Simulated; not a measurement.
# Bands by layer and vacuum level of monolayer HfNCl, part 2 of 4

How far below the vacuum do the levels of monolayer HfNCl lie, and where along the normal do they sit? Spin–orbit coupling is left out of the bands unless a step names it.

DFT, PBEsol, plane-wave PAW, default files, scalar-relativistic.

So far, gap on the k-mesh (eV): step 2 (relaxation) 2.34.

## 3. Layer-resolved bands, DOS and potential (continued)

A(k,E), middle over k along the path and E. Zero: valence-band maximum.

Ten even steps from '_' (0.03 eV⁻¹) to '@' (2.59 eV⁻¹), each cell a mean:
```
====--------====--....________..::--==------======------====
==++++==--::....::==--::..::::==--::::--============++++====
____..::==++++==----++++++++++--::------------==----::..____
____..--------====--::::--::::--------==++++======----..____
----::..::------==++**********++++++==::::------::....::----
____..--::________....::::::....______________..::--::______
------..____________________________________________::------
..________________________________________________________..
____________________________________________________________
____________________________________________________________
::::..__________..::::::::::::::..__________________....::::
::----==------::::..............::::------==****##**++==--::
============::..........::::........::==++++====--::::----==
====++++++******++==--::::::--====++++==--::::::::--==++====
++++----::::::::::::::::::::::::::::----------::--==----++++
............::------::........--------::--==++**++--::::....
::--==============++##%%%%%%##**====++++==--------====----::
====------====++**##%%@@@@@@%%####++==--------::::--========
------====++====------::..::::--------..______________..::--
____________________________________..::::::........::::..__
__________________________________________....::....________
____________________________________________________________
```
Columns: k along the path (Å⁻¹) from 0 to 2.78; rows upwards: E (eV) from -6.52 to 6.26.

Peaks of A(k,E) at the labelled points: for each region the eleven nearest the zero at most, each over 6 % of that point's highest, and the highest may be left out; weight and spread sum the levels within three half widths or 0.3 eV, so near peaks share levels. Peaks of the spectral function, the first 40 of 96 rows:

```csv
point,weight on,E (eV),A (1/eV),weight near the peak,rms spread of levels (eV)
K,total,-4.52,4.51,2,0
K,total,-3.64,5.75,3,0.075
K,total,-3.06,4.743,2,0.02
K,total,-2.2,4.578,2,0
K,total,-1.28,4.447,2,0
K,total,-0.1,2.25,1,0
K,total,2.34,2.201,1,0
K,total,3.6,2.219,1,0
K,total,5.44,4.551,2,0
K,total,5.94,2.965,2,0.163
K,total,6.26,2.847,2,0.163
K,top,-4.52,1.425,0.634,0
K,top,-3.62,2.145,0.965,0.039
K,top,-3.06,2.002,0.876,0.02
K,top,-2.2,0.939,0.394,0
K,top,-1.3,0.784,0.347,0
K,top,2.34,0.247,0.109,0
K,top,3.6,0.343,0.152,0
K,top,5.44,1.264,0.56,0
K,top,5.94,0.769,0.539,0.163
K,top,6.26,0.782,0.539,0.163
K,middle,-4.52,1.635,0.72,0
K,middle,-3.78,2.16,1.06,0.061
K,middle,-3.06,0.719,0.239,0.02
K,middle,-2.2,2.68,1.204,0
K,middle,-1.28,2.836,1.285,0
K,middle,-0.1,1.996,0.908,0
K,middle,2.34,1.675,0.768,0
K,middle,3.6,1.493,0.678,0
K,middle,5.44,1.989,0.866,0
K,middle,5.94,1.398,0.902,0.163
K,middle,6.26,1.255,0.902,0.163
Γ,total,-4,6.478,3,0.035
Γ,total,-3.4,6.073,3,0.057
Γ,total,-2.24,2.487,1,0
Γ,total,-1.28,8.26,4,0.032
Γ,total,0,2.29,1,0
Γ,total,3.46,4.61,3,0.198
Γ,total,3.88,2.844,3,0.198
Γ,total,4.66,4.976,3,0.134
```

The DOS has structure finer than the step of the table below, so its rows give means over 1 eV, whole bins alone (the curve runs from -16.9 to 5.71 eV). Peaks (eV: height): total -10.7: 112; Hf 4f -10.7: 111; Cl 3p -3.8: 4.87, -3.2: 4.37, -2.0: 3.65, -1.4: 3.65; N 2p -3.8: 2.94, -3.2: 2.12, -1.4: 2.82, -0.5: 3.34; Hf 5d 3.7: 3.56, 4.2: 2.87, 4.7: 3.46, 5.4: 3.76.

* holds the states left over by the projection beside any projected weight of its own. DOS against E, zero at the valence-band maximum; means over each step; 7 of 9 lines; values in states/eV/cell:

```csv
E (eV),total,Hf 4f,Cl 3p,N 2p,Hf 5d,N 2s,Hf 6s
-16,0,0,0,0,0,0,0
-15,1.40,0.00171,0.00711,0.00578,0.0364,0.0539,0.190
-14,2.61,0.00575,0.00902,0.00679,0.172,0.0202,0.0688
-13,2.76,0.158,0.00499,0.0171,0.435,1.67,0.225
-12,1.23,0.103,0.00222,0.00156,0.259,0.806,0.0108
-11,26.3,26.1,0.00821,0.0569,0.0453,0.0997,0.0162
-10,1.67,1.57,0.00180,0.00402,0.0274,0.0573,0.00455
-9,0,0,0,0,0,0,0
-8,0,0,0,0,0,0,0
-7,0,0,0,0,0,0,0
-6,0.0487,1.3e-4,0.0117,0.0173,0.0134,2.9e-5,0.00548
-5,1.73,0.00535,0.462,0.636,0.420,0.00599,0.156
-4,6.13,0.00916,2.75,1.72,1.29,0.0526,0.155
-3,5.40,0.00955,2.85,1.24,1.07,0.0390,0.0867
-2,5.50,0.0181,3.13,1.60,0.606,0.0210,0.0364
-1,3.62,0.0144,1.21,1.82,0.492,0.00530,0.0285
0,1.57,0.00594,0.271,1.08,0.153,0.00233,0.0154
1,0,0,0,0,0,0,0
2,0.109,0,0.00645,0.0133,0.0860,3.4e-5,8.5e-4
3,0.858,6.0e-4,0.0185,0.109,0.677,0.00345,0.0240
4,3.36,0.00163,0.141,0.287,2.65,0.0287,0.108
5,4.20,0.00140,0.288,0.274,3.09,0.0612,0.125
```

Sums over each group's atoms; a table of it gives point samples, which can step over narrow peaks. DOS of the group against E, zero at the valence-band maximum; 7 of 14 lines; values in states/eV:

```csv
E (eV),layer 2: Hf 4f,layer 3: Hf 4f,layer 1: Cl 3p,other layers: Cl 3p,layer 2: N 2p,layer 3: N 2p,layer 2: Hf 5d
-16,0,0,0,0,0,0,0
-15,6.4e-4,6.4e-4,0.00228,0.00228,0.00156,0.00156,0.00369
-14,4.2e-4,4.2e-4,4.7e-4,4.7e-4,3.5e-4,3.5e-4,0.0135
-13,0.0491,0.0491,0.00212,0.00212,0.00956,0.00956,0.158
-12,4.1e-4,4.1e-4,8.9e-6,8.9e-6,5.9e-6,5.9e-6,0.00109
-11,4.55,4.55,0.00112,0.00112,0.0117,0.0117,0.00159
-10,1.5e-4,1.5e-4,0,0,0,0,5.7e-6
-9,0,0,0,0,0,0,0
-8,0,0,0,0,0,0,0
-7,0,0,0,0,0,0,0
-6,0,0,1.1e-5,1.1e-5,1.6e-5,1.6e-5,1.3e-5
-5,0.00296,0.00296,0.231,0.231,0.334,0.334,0.219
-4,0.00432,0.00432,1.69,1.69,0.892,0.892,0.712
-3,0.00596,0.00596,1.67,1.67,0.764,0.764,0.647
-2,0.00960,0.00960,1.76,1.76,0.823,0.823,0.325
-1,0.00483,0.00483,0.211,0.211,0.691,0.691,0.226
0,0.00194,0.00194,0.100,0.100,0.384,0.384,0.0429
1,0,0,0,0,0,0,0
2,0,0,2.1e-4,2.1e-4,3.4e-4,3.4e-4,0.00223
3,3.4e-4,3.4e-4,0.00859,0.00859,0.0629,0.0629,0.325
4,7.5e-4,7.5e-4,0.0699,0.0699,0.127,0.127,1.13
5,5.1e-4,5.1e-4,0.113,0.113,0.0969,0.0969,1.36
```

This run's widths, added to any smearing of the DOS itself: Gaussian 0.6 eV, Lorentzian 0.2 eV plus 0.03 an eV of depth. Table of intensity by binding energy, zero at the valence-band maximum; values in % of the maximum within 13 eV:

```csv
binding energy (eV),21.2 eV,40.8 eV,1486.7 eV,5414.7 eV,9251.7 eV
-1,2.05,2.75,0.109,0.185,0.279
0,22.8,38.2,0.334,0.920,1.62
1,53.2,71.5,0.834,2.47,4.28
2,85.5,74.8,1.45,3.84,6.51
3,86.6,77.1,1.76,5.62,10.1
4,88.0,88.9,1.88,6.32,11.6
5,26.6,33.7,0.868,2.65,5.09
6,4.37,5.65,0.583,0.889,1.31
7,1.39,2.17,0.831,0.954,1.13
8,0.783,1.97,1.54,1.65,1.80
9,0.513,3.20,4.00,4.13,4.31
10,-,17.2,28.9,29.1,29.3
11,-,41.4,73.7,73.8,74.0
12,-,21.5,7.81,9.67,12.3
13,-,31.8,3.76,7.87,14.1
14,-,18.7,2.94,11.9,27.0
15,-,11.9,1.95,8.61,20.0
16,-,2.29,0.593,1.58,3.25
```

Maxima picked by a test of local sharpness, so broad peaks and shoulders can be missing; peaks within 0.45 eV of a curve's cut are left out. Valence peaks, by row:

```
photon energy (eV)  binding energy (eV)  height (% of the maximum within 13 eV)  main shell  its share (%)
              21.2                 3.67                                     100       Cl 3p          50.89
              21.2                 1.77                                   88.11       Cl 3p          56.66
              40.8                14.37                                   22.91       Cl 3s          69.12
              40.8                12.62                                   39.73        N 2s           62.5
              40.8                10.67                                   55.13       Hf 4f          87.42
              40.8                 3.67                                     100        N 2p          61.54
              40.8                 1.57                                   86.94        N 2p          75.74
              40.8                 0.57                                   74.37        N 2p          85.78
              1487                10.67                                     100       Hf 4f          99.81
              5415                14.42                                    16.2       Cl 3s          87.76
              5415                10.67                                     100       Hf 4f          99.15
              5415                 3.67                                   6.915       Hf 5d          68.14
              9252                14.42                                   37.81       Cl 3s          90.54
              9252                12.67                                    15.1        N 2s          29.39
              9252                10.67                                     100       Hf 4f          98.19
              9252                 3.72                                   12.62       Hf 5d          67.22
```

From the valence-band maximum. Planar mean, electrostatic potential against z:

z (Å), planar mean, electrostatic potential (eV) and a bar from the least value:
```
      0.0        6.7 ##############################
      0.5        6.7 ##############################
      1.0        6.7 ##############################
      1.5        6.7 ##############################
      2.0        6.7 ##############################
      2.5        6.7 ##############################
      3.0        6.7 ##############################
      3.5        6.7 ##############################
      4.0        6.7 ##############################
      4.5        6.7 ##############################
      5.0        6.7 ##############################
      5.5        6.6 ##############################
      6.0        6.5 ##############################
      6.5        5.4 ############################
      7.0        0.2 #####################
      7.5       -5.0 #############
      8.0       -3.2 ################
      8.5       -2.6 ################
      9.0       -8.7 ########
      9.5      -13.9 
     10.0       -8.8 #######
     10.5        0.8 #####################
     11.0       -3.7 ###############
     11.5      -13.9 
     12.0      -11.0 ####
     12.5       -5.1 #############
     13.0       -1.8 ##################
     13.5       -5.0 #############
     14.0       -2.7 ################
     14.5        4.1 ##########################
     15.0        6.2 #############################
     15.5        6.6 ##############################
     16.0        6.7 ##############################
     16.5        6.7 ##############################
     17.0        6.7 ##############################
     17.5        6.7 ##############################
     18.0        6.7 ##############################
     18.5        6.7 ##############################
     19.0        6.7 ##############################
     19.5        6.7 ##############################
     20.0        6.7 ##############################
     20.5        6.7 ##############################
     21.0        6.7 ##############################
```

The intensity has structure finer than the step of the table below, so its rows give means over 1 eV, whole bins alone (the curve runs from -16.9 to 1.41 eV). Peaks (eV: height): Cl K-beta -3.2: 99.9; Cl K-beta, E along x -2.6: 105; Cl K-beta, E along y -2.6: 105; Cl K-beta, E along z -3.7: 104, -1.9: 103; Cl L2,3 -14.4: 99.6.

Shapes are the site's partial DOS without matrix elements, which overweights lines from ligand s bands. Table of intensity by emission energy less the core level's binding energy, zero at the valence-band maximum; means over each step; 7 of 10 lines; values in % of the unpolarised maximum:

```
emission energy less the core level's binding energy (eV)  Cl K-beta  Cl K-beta, E along x  Cl K-beta, E along y  Cl K-beta, E along z  Cl L2,3  Hf L-beta5     N K
                                                      -16      0.328                 0.307                 0.307                 0.371     4.74        15.9  0.0943
                                                      -15      0.536                 0.453                 0.453                 0.702     40.7        21.3   0.297
                                                      -14      0.626                 0.524                 0.524                 0.830     54.7        27.1   0.392
                                                      -13      0.630                 0.590                 0.590                 0.710     8.89        31.1   0.613
                                                      -12      0.699                 0.692                 0.692                 0.713     2.26        31.3   0.384
                                                      -11      0.916                 0.904                 0.904                 0.941     1.14        28.9    1.69
                                                      -10       1.09                  1.07                  1.07                  1.13    0.665        27.2   0.821
                                                       -9       1.38                  1.36                  1.36                  1.40    0.365        28.1   0.368
                                                       -8       2.03                  2.01                  2.01                  2.06    0.259        32.7   0.486
                                                       -7       3.44                  3.42                  3.42                  3.48    0.203        42.2   0.860
                                                       -6       8.12                  8.29                  8.29                  7.79    0.210        58.0    3.52
                                                       -5       27.2                  25.8                  25.8                  29.9     1.03        78.2    24.8
                                                       -4       80.2                  76.1                  76.1                  88.4     1.77        95.0    63.4
                                                       -3       97.1                   102                   102                  86.5     1.22        98.8    52.2
                                                       -2       95.9                  96.7                  96.7                  94.2    0.375        89.3    63.3
                                                       -1       49.6                  49.9                  49.9                  49.0    0.121        72.7    72.3
                                                        0       15.9                  15.8                  15.8                  16.3    0.192        54.2    42.3
```

Broadened DOS, unweighted empty DOS against E, zero at the valence-band maximum; read off at these points:

E (eV), broadened DOS, unweighted empty DOS (states/eV/cell) and a bar:
```
    -0.94       0.00 
    -0.64       0.00 
    -0.34       0.00 
    -0.04       0.00 
     0.26       0.00 
     0.56       0.00 
     0.76       0.00 
     1.06       0.00 
     1.36       0.00 
     1.66       0.00 
     1.96       0.05 
     2.26       0.23 ##
     2.56       0.49 ###
     2.86       0.69 #####
     3.16       1.12 ########
     3.46       2.29 ################
     3.66       3.04 #####################
     3.96       3.29 #######################
     4.26       3.24 ######################
     4.56       3.43 ########################
     4.86       3.81 ##########################
     5.16       4.35 ##############################
```

Recipe: projected DOS times atomic cross section and asymmetry factor (linear light, 30° from the polarisation), occupied states only, Fermi edge at 300 K, a Lorentzian width of 0.2 eV growing by 0.03 eV per eV of binding energy, and a resolution of 0.6 eV. Each atom is damped by exp[−depth/(λ cos θ)], θ = 0° from the normal, λ from the universal curve. Curves are cut 10 eV under the photon energy, above any shell that the free atom's threshold puts out of reach, or at the lower edge of the window: 9.6 eV at 21.2 eV, 16.9 eV at 40.8 eV, 16.9 eV at 1486.7 eV, 16.9 eV at 5414.7 eV and 16.9 eV at 9251.7 eV. A star in tables and legends marks shells that hold the states left over by the projection (0.3 % of the filled ones), a stand-in for orbitals that the files don't project on. Matrix elements of the solid and inelastic losses aren't modelled, nor non-dipole terms, which matter above 3 keV.

How the area divides among the shells (%):

| shell | 21.2 eV | 40.8 eV | 1486.7 eV | 5414.7 eV | 9251.7 eV |
| --- | --- | --- | --- | --- | --- |
| Cl 3s | 0.0 | 4.7 | 2.8 | 13.1 | 23.8 |
| Cl 3p | 49.1 | 3.4 | 1.9 | 2.2 | 2.2 |
| Hf 6s | 0.0 | 0.0 | 0.1 | 1.3 | 3.5 |
| Hf 5d | 18.0 | 21.7 | 2.5 | 10.0 | 13.6 |
| Hf 4f | 0.0 | 11.1 | 91.6 | 70.8 | 52.9 |
| N 2s | 0.0 | 8.1 | 1.0 | 2.4 | 3.4 |
| N 2p | 32.7 | 50.9 | 0.1 | 0.0 | 0.0 |

Regions along c: top from 12.2 to 17.7 Å, middle from 9.1 to 12.1 Å. The top region's edge passes close to a layer, so the weights are only a guide.

States with weight above 0.08 nearest the zero at K of the zone, within the window kept, -5.5 to 6.3 eV (levels that the program groups as degenerate share a row):

```csv
E (eV),"weight, total","weight, top","weight, middle"
-4.53,2.00,0.63,0.72
-3.79,1.00,0.06,0.87
-3.63,2.00,0.90,0.19
-3.08,1.00,0.45,0.11
-3.04,1.00,0.43,0.13
-2.19,2.00,0.39,1.20
-1.29,2.00,0.35,1.28
-0.09,1.00,0.04,0.91
2.34,1.00,0.11,0.77
3.60,1.00,0.15,0.68
```

States with weight above 0.08 nearest the zero at Γ of the zone, within the window kept, -5.5 to 6.3 eV (levels that the program groups as degenerate share a row):

| E (eV) | weight, total | weight, top | weight, middle |
| --- | --- | --- | --- |
| -4.05 | 1.00 | 0.26 | 0.48 |
| -3.98 | 2.00 | 0.24 | 1.49 |
| -3.48 | 1.00 | 0.41 | 0.18 |
| -3.36 | 2.00 | 0.29 | 1.40 |
| -2.23 | 1.00 | 0.32 | 0.36 |
| -1.31 | 2.00 | 0.80 | 0.40 |
| -1.24 | 2.00 | 0.85 | 0.30 |
| 0.00 | 1.00 | 0.18 | 0.62 |
| 3.46 | 2.00 | 0.45 | 1.08 |
| 3.88 | 1.00 | 0.19 | 0.62 |

States with weight above 0.08 nearest the zero at M of the zone, within the window kept, -5.5 to 6.3 eV (levels that the program groups as degenerate share a row):

```csv
E (eV),"weight, total","weight, top","weight, middle"
-3.63,1.00,0.33,0.34
-3.03,1.00,0.15,0.70
-2.66,1.00,0.40,0.20
-2.64,1.00,0.17,0.65
-2.37,1.00,0.48,0.03
-2.18,1.00,0.38,0.23
-1.29,1.00,0.18,0.63
-0.61,1.00,0.04,0.92
-0.51,1.00,0.15,0.70
3.54,1.00,0.12,0.76
```

The largest force component on a free atom is 0.066 eV/Å. The relaxation held a dispersion term that this run leaves out, so the two needn't agree; the term doesn't enter the levels.

Run time: 7.7 s on 4 threads of Arm Neoverse V2, shared host (SCF, states at listed k-points and DOS, PBEsol, HfNCl, 6 atoms, k-mesh 12×12×1, cutoff 420 eV).

(Part 2 of 4 ends here.)

[Logs are printed without paths, hosts, clocks, repeated set-up lines and the standing remarks that a program may print on its own settings, such as how far it seeks lower states.]

[Hosts, paths, dates, database ids (printed as entryN), source tags and the programs' standing remarks are cut or masked in the printed files.]

[Maps of the electrostatic potential energy from the program leave out the sawtooth potential of an applied field or a dipole correction, so their vacuum need not be flat; work functions include it.]
